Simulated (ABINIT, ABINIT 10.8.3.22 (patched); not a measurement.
**A GW run on NaMgF3 (Pm-3m) in ABINIT, with inputs changed**

Aim: change inputs of a GW run on NaMgF3 (Pm-3m) and see what moves.

Main program and level: ABINIT 10.8.3.22 (patched build); LDA and many-body steps on it, plane waves.

## 1. Starting point

Symmetry: Pm-3m, No. 221, cubic system. Conventional cell: a = 3.951 Å, b = 3.951 Å, c = 3.951 Å, α = 90.00°, β = 90.00°, γ = 90.00°. Nearest to Na lie 12 F at 2.79 Å. Mg has 6 F at 1.98 Å nearest. F has 2 Mg at 1.98 Å and 4 Na at 2.79 Å nearest. Farther neighbours and most contacts between anions are not listed.

The cell and positions are those that the Materials Project relaxed with its own functionals (PBE, PBE+U or r2SCAN), kept fixed.

## 2. Screening, 2×2×2 mesh, 66 bands, screening to 122.5 eV

This step: ABINIT 10.8.3.22 (patched build); RPA screening on LDA, plane waves, norm-conserving pseudopotentials.

The RPA dielectric matrix is built and inverted for each q.

Contents of run.abi:

```
acell 3*1.0 Angstrom
rprim 
  3.950839000000 0.000000000000 0.000000000000
  0.000000000000 3.950839000000 0.000000000000
  0.000000000000 0.000000000000 3.950839000000
ntypat 3
znucl 11 12 9
natom 5
typat 1 2 3 3 3
xred 
  0.000000000000 0.000000000000 0.000000000000
  0.500000000000 0.500000000000 0.500000000000
  0.500000000000 0.500000000000 0.000000000000
  0.500000000000 0.000000000000 0.500000000000
  0.000000000000 0.500000000000 0.500000000000
pp_dirpath "pseudos"
pseudos "Na.upf, Mg.upf, F.upf"
ecut 38
ngkpt 2 2 2
nshiftk 1
shiftk 0 0 0
kptopt 1
chksymbreak 0
istwfk *1
occopt 1
irdwfk 1
optdriver 3
nband 66
ecuteps 4.5
inclvkb 2
awtr 1
symchi 1
indata_prefix "in"
outdata_prefix "out"
tmpdata_prefix "tmp"
```

Launch:

```console
abinit run.abi > log
```

The program printed:

```text
.Version 10.8.3.22 of ABINIT. v10.8.2 released Aug 2026.

 Symmetries : space group Pm -3 m (#221); Bravais cP (primitive cubic)
[... echo of the input left out ...]
== DATASET  1 ==================================================================
-   mpi_nproc: 1, omp_nthreads: -1 (-1 if OMP is not activated)

--- !DatasetInfo
iteration_state: {dtset: 1, }
dimensions: {natom: 5, nkpt: 4, mband: 66, nsppol: 1, nspinor: 1, nspden: 1, mpw: 4700, }
cutoff_energies: {ecut:  38.0, pawecutdg:  -1.0, }
electrons: {nelect:   4.00000000E+01, charge:   0.00000000E+00, occopt:   1.00000000E+00, tsmear:   1.00000000E-02, }

 SCREENING: Calculation of the susceptibility and dielectric matrices

 Based on a program developped by R.W. Godby, V. Olevano, G. Onida, and L. Reining.
 Incorporated in ABINIT by V. Olevano, G.-M. Rignanese, and M. Torrent.
.Using double precision arithmetic ; gwpc =  8

[... cell and pseudopotentials left out ...]
--------------------------------------------------------------------------------

 ==== K-mesh for the wavefunctions ====
 Number of points in the irreducible wedge :     4
[... list of points left out ...]
 Together with 48 symmetry operations and time-reversal symmetry
 yields     8 points in the full Brillouin Zone.

 ==== Q-mesh for the screening function ====
 Number of points in the irreducible wedge :     4
[... list of points left out ...]
 Together with 48 symmetry operations and time-reversal symmetry
 yields     8 points in the full Brillouin Zone.

 setmesh: FFT mesh size selected  =    27x   27x   27
          total number of points  =        19683

 vcoul_init : cutoff-mode = AUXILIARY_FUNCTION
 q-points for optical limit:   1
     1)      0.000010    0.000020    0.000030

- screening: taking advantage of time-reversal symmetry
- Maximum band index for partially occupied states nbvw = 20
- Remaining bands to be divided among processors   nbcw = 46
- Number of bands treated by each node ~46

 Number of electrons calculated from density =   40.0000; Expected =   40.0000
 average of density, n =  0.096116
 r_s =    1.3543
 omega_plasma =   29.9057 [eV]

 calculating chi0 at frequencies [eV] :
  1    0.000000E+00    0.000000E+00
  2    0.000000E+00    2.990565E+01

--------------------------------------------------------------------------------
  q-point number  1        q = ( 0.000000, 0.000000, 0.000000) [r.l.u.]
--------------------------------------------------------------------------------
[... chi0 elements left out ...]
 For q-point:  0.000010 0.000020 0.000030
  dielectric constant =   1.9498
  dielectric constant without local fields =   2.0382

  Average fulfillment of the sum rule on Im[epsilon] for q-point    1 :     29.84  [%]
[... wings left out ...]
  q-point number  2        q = ( 0.500000, 0.000000, 0.000000) [r.l.u.]
--------------------------------------------------------------------------------
[... chi0 elements left out ...]
  Average fulfillment of the sum rule on Im[epsilon] for q-point    2 :     36.97  [%]

 [... 2 further q-points ...]
```

It took 15 s on 1 MPI rank of Arm Neoverse V1, shared host; peak memory 0.21 GiB.

Numbers from this step:

```yaml
eps_infinity_with_local_fields_on_this_mesh_along_the_program_s_q_direction: 1.950
the_same_without_local_fields: 2.038
plasma_frequency: 29.91 eV
plane_waves_in_the_screening_matrix: 179
```

Local fields lower ε∞ by 4 %. On a Γ-centred mesh this coarse the value itself is usually too large, while a short band sum pulls it down.

## 3. Base

The self-energy is evaluated for the states that the input lists, and the levels follow from it, in one-shot runs by the linearised quasiparticle equation.

This step: G0W0 on LDA, plane waves, norm-conserving pseudopotentials.

run.abi: that of step 2 with these lines changed.

```diff
@@ -26,8 +26,17 @@
 irdwfk 1
-optdriver 3
+optdriver 4
 nband 66
+gwcalctyp 0
+ecutsigx 38
+symsigma 1
+nkptgw 2
+kptgw 
+  0.5000000000 0.5000000000 0.5000000000
+  0.0000000000 0.0000000000 0.0000000000
+bdgw 
+  18 24
+  18 22
 ecuteps 4.5
-inclvkb 2
-awtr 1
-symchi 1
+irdscr 1
+ppmodel 1
 indata_prefix "in"
```

Launch:

```console
abinit run.abi > log
```

The program printed:

```text
.Version 10.8.3.22 of ABINIT. v10.8.2 released Aug 2026.

 Symmetries : space group Pm -3 m (#221); Bravais cP (primitive cubic)
[... echo of the input left out ...]
== DATASET  1 ==================================================================
-   mpi_nproc: 1, omp_nthreads: -1 (-1 if OMP is not activated)

--- !DatasetInfo
iteration_state: {dtset: 1, }
dimensions: {natom: 5, nkpt: 4, mband: 66, nsppol: 1, nspinor: 1, nspden: 1, mpw: 4700, }
cutoff_energies: {ecut:  38.0, pawecutdg:  -1.0, }
electrons: {nelect:   4.00000000E+01, charge:   0.00000000E+00, occopt:   1.00000000E+00, tsmear:   1.00000000E-02, }

 SIGMA: Calculation of the GW corrections

 Based on a program developped by R.W. Godby, V. Olevano, G. Onida, and L. Reining.
 Incorporated in ABINIT by V. Olevano, G.-M. Rignanese, and M. Torrent.
.Using double precision arithmetic ; gwpc =  8

[... cell and pseudopotentials left out ...]
--------------------------------------------------------------------------------

 ==== K-mesh for the wavefunctions ====
 Number of points in the irreducible wedge :     4
[... list of points left out ...]
 Together with 48 symmetry operations and time-reversal symmetry
 yields     8 points in the full Brillouin Zone.

 ==== Q-mesh for screening function ====
 Number of points in the irreducible wedge :     4
[... list of points left out ...]
 Together with 48 symmetry operations and time-reversal symmetry
 yields     8 points in the full Brillouin Zone.

 vcoul_init : cutoff-mode = AUXILIARY_FUNCTION
 q-points for optical limit:   1
     1)      0.000010    0.000020    0.000030
 setmesh: FFT mesh size selected  =    45x   45x   45
          total number of points  =        91125

 Number of electrons calculated from density =   40.0000; Expected =   40.0000
 average of density, n =  0.096116
 r_s =    1.3543
 omega_plasma =   29.9057 [eV]

 === KS Band Gaps ===
  >>>> For spin  1
   Minimum direct gap =   6.1069 [eV], located at k-point      :   0.0000  0.0000  0.0000
   Fundamental gap    =   5.6505 [eV], Top of valence bands at :   0.5000  0.5000  0.5000
                                       Bottom of conduction at :   0.0000  0.0000  0.0000
 SIGMA fundamental parameters:
 PLASMON POLE MODEL  1
 number of plane-waves for SigmaX                 4697
 number of plane-waves for SigmaC and W            179
 number of plane-waves for wavefunctions          4697
 number of bands                                    66
 number of independent spin polarizations            1
 number of spinorial components                      1
 number of k-points in IBZ                           4
 number of q-points in IBZ                           4
 number of symmetry operations                      48
 number of k-points in BZ                            8
 number of q-points in BZ                            8
 number of frequencies for dSigma/dE                 9
 frequency step for dSigma/dE [eV]                0.25
 number of omega for Sigma on real axis              0
 max omega for Sigma on real axis  [eV]           0.00
 zcut for avoiding poles [eV]                     0.10

 EPSILON^-1 parameters (SCR file):
 dimension of the eps^-1 matrix on file            179
 dimension of the eps^-1 matrix used               179
 number of plane-waves for wavefunctions          4697
 number of bands                                    66
 number of q-points in IBZ                           4
 number of frequencies                               2
 number of real frequencies                          1
 number of imag frequencies                          1

 matrix elements of self-energy operator (all in [eV])

 Perturbative Calculation

--- !SelfEnergy_ee
iteration_state: {dtset: 1, }
kpoint     : [   0.500,    0.500,    0.500, ]
spin       : 1
KS_gap     :    9.965
QP_gap     :   14.653
Delta_QP_KS:    4.688
data: !SigmaeeData |
     Band     E0 <VxcDFT>   SigX SigC(E0)      Z dSigC/dE  Sig(E)    E-E0       E
       18  -1.120 -22.707 -30.255   4.919   0.821  -0.218 -24.867  -2.160  -3.280
       19  -1.120 -22.707 -30.255   4.919   0.821  -0.218 -24.867  -2.160  -3.280
       20  -1.120 -22.707 -30.255   4.919   0.821  -0.218 -24.867  -2.160  -3.280
       21   8.845  -8.476  -3.052  -2.633   0.906  -0.104  -5.948   2.528  11.373
       22  11.369 -10.675  -4.721  -2.789   0.894  -0.118  -7.845   2.830  14.200
       23  11.369 -10.675  -4.721  -2.789   0.894  -0.118  -7.845   2.830  14.200
[...]
--- !SelfEnergy_ee
iteration_state: {dtset: 1, }
kpoint     : [   0.000,    0.000,    0.000, ]
spin       : 1
KS_gap     :    6.107
QP_gap     :   10.581
Delta_QP_KS:    4.474
data: !SigmaeeData |
     Band     E0 <VxcDFT>   SigX SigC(E0)      Z dSigC/dE  Sig(E)    E-E0       E
[...]
20  -1.576 -22.397 -29.913   4.841   0.823  -0.215 -24.598  -2.201  -3.777
       21   4.530 -10.163  -5.208  -2.431   0.901  -0.110  -7.889   2.274   6.804
       22  11.776 -12.005  -5.502  -2.873   0.888  -0.127  -8.783   3.222  14.998

== END DATASET(S) ==============================================================
================================================================================

 -outvars: echo values of variables after computation  --------
           etotal      0.0000000000E+00
            nband          66
             nkpt           4
          spgroup         221
 [... the other variables as echoed above ...]

 Calculation completed.
```

Run time: 9 s. Hardware: 1 MPI rank; peak memory 0.25 GiB.

This step gave:

```
G0W0 gap on the points computed              : 10.08 eV
starting gap on the mesh                     : 5.650 eV
k of the valence top                         : 0.5, 0.5, 0.5
k of the conduction bottom                   : 0, 0, 0
Z at the valence top                         : 0.821
Z at the conduction bottom                   : 0.901
least direct G0W0 gap on the computed points : 10.58 eV
```

The gap on the mesh goes from 5.65 eV to 10.08 eV, a correction of +4.43 eV.

## 4. Coulomb singularity

run.abi: that of step 3 with these lines changed.

```diff
@@ -41,2 +41,3 @@
 ppmodel 1
+gw_icutcoul 7
 indata_prefix "in"
```

Launch:

```console
abinit run.abi > log
```

The program printed:

```text
.Version 10.8.3.22 of ABINIT. v10.8.2 released Aug 2026.

 Symmetries : space group Pm -3 m (#221); Bravais cP (primitive cubic)
[... echo of the input left out ...]
== DATASET  1 ==================================================================
-   mpi_nproc: 1, omp_nthreads: -1 (-1 if OMP is not activated)

--- !DatasetInfo
iteration_state: {dtset: 1, }
dimensions: {natom: 5, nkpt: 4, mband: 66, nsppol: 1, nspinor: 1, nspden: 1, mpw: 4700, }
cutoff_energies: {ecut:  38.0, pawecutdg:  -1.0, }
electrons: {nelect:   4.00000000E+01, charge:   0.00000000E+00, occopt:   1.00000000E+00, tsmear:   1.00000000E-02, }

 SIGMA: Calculation of the GW corrections

 Based on a program developped by R.W. Godby, V. Olevano, G. Onida, and L. Reining.
 Incorporated in ABINIT by V. Olevano, G.-M. Rignanese, and M. Torrent.
.Using double precision arithmetic ; gwpc =  8

[... cell and pseudopotentials left out ...]
--------------------------------------------------------------------------------

 ==== K-mesh for the wavefunctions ====
 Number of points in the irreducible wedge :     4
[... list of points left out ...]
 Together with 48 symmetry operations and time-reversal symmetry
 yields     8 points in the full Brillouin Zone.

 ==== Q-mesh for screening function ====
 Number of points in the irreducible wedge :     4
[... list of points left out ...]
 Together with 48 symmetry operations and time-reversal symmetry
 yields     8 points in the full Brillouin Zone.

 vcoul_init : cutoff-mode = AUX_GB
 q-points for optical limit:   1
     1)      0.000010    0.000020    0.000030
 setmesh: FFT mesh size selected  =    45x   45x   45
          total number of points  =        91125

 Number of electrons calculated from density =   40.0000; Expected =   40.0000
[...]
number of omega for Sigma on real axis              0
 max omega for Sigma on real axis  [eV]           0.00
 zcut for avoiding poles [eV]                     0.10

 EPSILON^-1 parameters (SCR file):
 dimension of the eps^-1 matrix on file            179
 dimension of the eps^-1 matrix used               179
 number of plane-waves for wavefunctions          4697
 number of bands                                    66
 number of q-points in IBZ                           4
 number of frequencies                               2
 number of real frequencies                          1
 number of imag frequencies                          1

 matrix elements of self-energy operator (all in [eV])

 Perturbative Calculation

--- !SelfEnergy_ee
iteration_state: {dtset: 1, }
kpoint     : [   0.500,    0.500,    0.500, ]
spin       : 1
KS_gap     :    9.965
QP_gap     :   14.694
Delta_QP_KS:    4.729
data: !SigmaeeData |
     Band     E0 <VxcDFT>   SigX SigC(E0)      Z dSigC/dE  Sig(E)    E-E0       E
       18  -1.120 -22.707 -30.369   4.946   0.821  -0.219 -24.935  -2.229  -3.349
       19  -1.120 -22.707 -30.369   4.946   0.821  -0.219 -24.935  -2.229  -3.349
       20  -1.120 -22.707 -30.369   4.946   0.821  -0.219 -24.935  -2.229  -3.349
[...]
--- !SelfEnergy_ee
iteration_state: {dtset: 1, }
kpoint     : [   0.000,    0.000,    0.000, ]
spin       : 1
KS_gap     :    6.107
QP_gap     :   10.623
Delta_QP_KS:    4.516
data: !SigmaeeData |
     Band     E0 <VxcDFT>   SigX SigC(E0)      Z dSigC/dE  Sig(E)    E-E0       E
[...]
21   4.530 -10.163  -5.208  -2.458   0.900  -0.111  -7.916   2.246   6.777
       22  11.776 -12.005  -5.502  -2.901   0.887  -0.128  -8.811   3.194  14.970

== END DATASET(S) ==============================================================
================================================================================

 -outvars: echo values of variables after computation  --------
           etotal      0.0000000000E+00
            nband          66
             nkpt           4
          spgroup         221
 [... the other variables as echoed above ...]

 Calculation completed.
```

Elapsed: 8.8 s, on 1 MPI rank; peak memory 0.25 GiB.

Numbers from this step:

* G0W0 gap on the points computed: 10.13 eV
* starting gap on the mesh: 5.650 eV
* k of the valence top: 0.5, 0.5, 0.5
* k of the conduction bottom: 0, 0, 0
* Z at the valence top: 0.821
* Z at the conduction bottom: 0.9
* least direct G0W0 gap on the computed points: 10.62 eV

Against G0W0 in ABINIT (2×2×2 mesh, 66 bands, screening to 122.5 eV, Godby-Needs plasmon pole), the gap moves by +0.042 eV.

## 5. Side by side

Times are wall times on 1 MPI rank of Arm Neoverse V1, shared host, good to a factor of about two. A run's time includes the screening step that it read.

```csv
run,mesh,bands,screening cutoff (eV),DFT gap (eV),gap on the mesh (eV),direct (eV),ε∞ used,time
base,2×2×2,66,122.5,5.650,10.084,10.581,1.95,24 s
Coulomb singularity,2×2×2,66,122.5,5.650,10.126,10.623,1.95,24 s
```

## 6. Results

```json
{
 "base": "10.084 eV",
 "Coulomb singularity": "10.126 eV",
 "known limits": "not at the basis limit; coarse k mesh"
}
```

What this shows: Coulomb singularity: +0.042 eV against base (keys changed: gw_icutcoul). Bands and cutoff are finite, so the gap is not at the basis limit. The miss can reach some tenths of an eV and take either sign; the mesh is an error of its own. In the G0W0 runs levels were corrected at 2 k points alone, so a gap called «on the mesh» is the least over those, and an edge elsewhere would be missed. The 2×2×2 mesh is coarse for this cell, which bears on the long-range parts of exchange and screening. This is the ideal cubic cell; many perovskites, halides above all, are cubic only on average, and local tilts or off-centring can widen the gap.

[Paths, hosts, dates, memory and timing lines, banners, echoed tables and standing remarks are left out of the program output.]

[Logs are printed without paths, hosts, clocks, repeated set-up lines and the standing remarks that a program may print on its own settings, such as how far it seeks lower states.]

[Runs of the session that timed out or met a known fault of the program may be left out.]

[Hosts, paths, dates, database ids (printed as entryN), source tags and the programs' standing remarks are cut or masked in the printed files.]

[G0W0 gaps are taken among the corrected bands and points alone; a level outside them can change the order at an edge.]

[Where the unnamed code stands beside ABINIT at settings called matched, ABINIT's density can come from a denser mesh and the files from another edition; pairs whose starting gaps differed by over 0.03 eV were left out, so agreement reads better than it is.]
